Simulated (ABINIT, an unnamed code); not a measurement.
# A GW run on CuI (Marshite) in ABINIT, with inputs changed

Aim: change inputs of a GW run on CuI (Marshite) and see what moves.

Main program and level: ABINIT 10.8.3; PBE and many-body steps on it, plane waves.

Most raw output is cut from this account.

The database entry behind the starting cell differs from later determinations by our own check (about 0.15 % long (mineral sample)), so it need not match the best structure at ambient conditions.

In doubt: a PseudoDojo file used here is known to give poor structures and forces, which bears on pressures, cells, forces and phonons.

**1. Starting point**

The structure is cubic, space group F-43m (No. 216). Conventional cell: a = 6.063 Å, b = 6.063 Å, c = 6.063 Å, α = 90.00°, β = 90.00°, γ = 90.00°. Cu has 4 I at 2.63 Å nearest. Nearest to I lie 4 Cu at 2.63 Å. Farther neighbours and most contacts between anions are not listed.

The cell and positions come from the Crystallography Open Database and are kept as given unless a step says otherwise. Spin-orbit coupling is left out unless a step names it.

**2. Screening, 4×4×4 mesh, 425 bands, screening to 283 eV**

This step: ABINIT 10.8.3; RPA screening on PBE, plane waves, norm-conserving pseudopotentials.

The RPA dielectric matrix is built and inverted for each q.

run.abi reads:

```
acell 3*1.0 Angstrom
rprim 
  0.000000000000 3.031500000000 3.031500000000
  3.031500000000 -0.000000000000 3.031500000000
  3.031500000000 3.031500000000 0.000000000000
ntypat 2
znucl 29 53
natom 2
typat 1 2
xred 
  0.250000000000 0.250000000000 0.250000000000
  0.000000000000 0.000000000000 0.000000000000
pp_dirpath "pseudos"
pseudos "Cu.upf, I.upf"
ecut 42
ngkpt 4 4 4
nshiftk 1
shiftk 0 0 0
kptopt 1
chksymbreak 0
istwfk *1
occopt 1
irdwfk 1
optdriver 3
nband 425
ecuteps 10.4
inclvkb 2
awtr 1
symchi 1
indata_prefix "in"
outdata_prefix "out"
tmpdata_prefix "tmp"
```

Launch:

```
$ OMP_NUM_THREADS=1 mpirun -n 8 abinit run.abi > log
```

Elapsed: 4 min, on 8 MPI ranks of Arm Neoverse V1, shared host; peak memory 4.2 GiB; 32 min of CPU time.

Numbers from this step:

- ε∞ with local fields, on this mesh, along the program's q direction: 10.21
- the same without local fields: 10.90
- plasma frequency: 25.37 eV
- plane waves in the screening matrix: 609

Local fields lower ε∞ by 6 %.

**3. Base**

The self-energy is evaluated for the states that the input lists, and the levels follow from it, in one-shot runs by the linearised quasiparticle equation.

This step: G0W0 on PBE, plane waves, norm-conserving pseudopotentials.

Edit run.abi of step 2 so:

```diff
@@ -23,8 +23,15 @@
 irdwfk 1
-optdriver 3
+optdriver 4
 nband 425
+gwcalctyp 0
+ecutsigx 42
+symsigma 1
+nkptgw 1
+kptgw 
+  0.0000000000 0.0000000000 0.0000000000
+bdgw 
+  11 17
 ecuteps 10.4
-inclvkb 2
-awtr 1
-symchi 1
+irdscr 1
+ppmodel 1
 indata_prefix "in"
```

Wall time 55 s (8 MPI ranks); peak memory 4.9 GiB; 7.4 min of CPU time.

This step gave:

* G0W0 gap on the points computed: 1.569 eV
* starting gap on the mesh: 1.093 eV
* k of the valence top: 0, 0, 0
* k of the conduction bottom: 0, 0, 0
* Z at the valence top: 0.744
* Z at the conduction bottom: 0.81
* least direct G0W0 gap on the computed points: 1.569 eV

The gap on the mesh goes from 1.09 eV to 1.57 eV, a correction of +0.48 eV.

**4. Scissors in G**

Edit run.abi of step 3 so:

```diff
@@ -36,2 +36,3 @@
 ppmodel 1
+mbpt_sciss 0.5 eV
 indata_prefix "in"
```

The job ended after 56 s (8 MPI ranks; peak memory 4.9 GiB).

This step gave:

```yaml
g0w0_gap_on_the_points_computed: 1.633 eV
starting_gap_on_the_mesh: 1.093 eV
k_of_the_valence_top: 0, 0, 0
k_of_the_conduction_bottom: 0, 0, 0
z_at_the_valence_top: 0.745
z_at_the_conduction_bottom: 0.811
least_direct_g0w0_gap_on_the_computed_points: 1.633 eV
```

**5. More bands than the file holds**

Edit run.abi of step 4 so:

```diff
@@ -24,3 +24,3 @@
 optdriver 4
-nband 425
+nband 3075
 gwcalctyp 0
@@ -36,3 +36,2 @@
 ppmodel 1
-mbpt_sciss 0.5 eV
 indata_prefix "in"
```

Wall time 2.3 s (8 MPI ranks); peak memory 0.06 GiB.

The run stopped with an error after 2.3 s.

The program's words: Number of bands stored WFK file is less than required. WFK mband: 1033, self-energy nband: 3075

The fault put into this input: more bands than the file holds.

**6. The runs together**

Times are wall times on 8 MPI ranks of Arm Neoverse V1, shared host, good to a factor of about two. A run's time includes the screening step that it read.

```tsv
run	mesh	bands	screening cutoff (eV)	DFT gap (eV)	gap on the mesh (eV)	direct (eV)	ε∞ used	time
base	4×4×4	425	283	1.093	1.569	1.569	10.21	4.9 min
scissors in G	4×4×4	425	283	1.093	1.633	1.633	10.21	4.9 min
```

**7. Summary of results**

| Property | Result |
| --- | --- |
| base | 1.569 eV |
| scissors in G | 1.633 eV |
| known limits | not at the basis limit; d shell near the gap, gap tends to lie low; no spin-orbit coupling |

Scissors in G: +0.064 eV against base (keys changed: mbpt_sciss). Bands and cutoff are finite, so the gap is not at the basis limit. The miss can reach some tenths of an eV and take either sign; the mesh is an error of its own. In the G0W0 runs levels were corrected at 1 k point alone, so a gap called «on the mesh» is the least over those, and an edge elsewhere would be missed. A d shell, filled or nearly so, lies near the gap. One-shot GW converges very slowly in bands there, not always from below, and on a semilocal start the gap tends to come out low; starts rich in exact exchange can overshoot instead. The many-body steps are scalar-relativistic: spin-orbit coupling is not in them.

[Paths, hosts, dates, memory and timing lines, banners, echoed tables and standing remarks are left out of the program output.]

[Logs are printed without paths, hosts, clocks, repeated set-up lines and the standing remarks that a program may print on its own settings, such as how far it seeks lower states.]

[Runs of the session that timed out or met a known fault of the program may be left out.]

[Hosts, paths, dates, database ids (printed as entryN), source tags and the programs' standing remarks are cut or masked in the printed files.]

[G0W0 gaps are taken among the corrected bands and points alone; a level outside them can change the order at an edge.]

[Where the unnamed code stands beside ABINIT at settings called matched, ABINIT's density can come from a denser mesh and the files from another edition; pairs whose starting gaps differed by over 0.03 eV were left out, so agreement reads better than it is.]
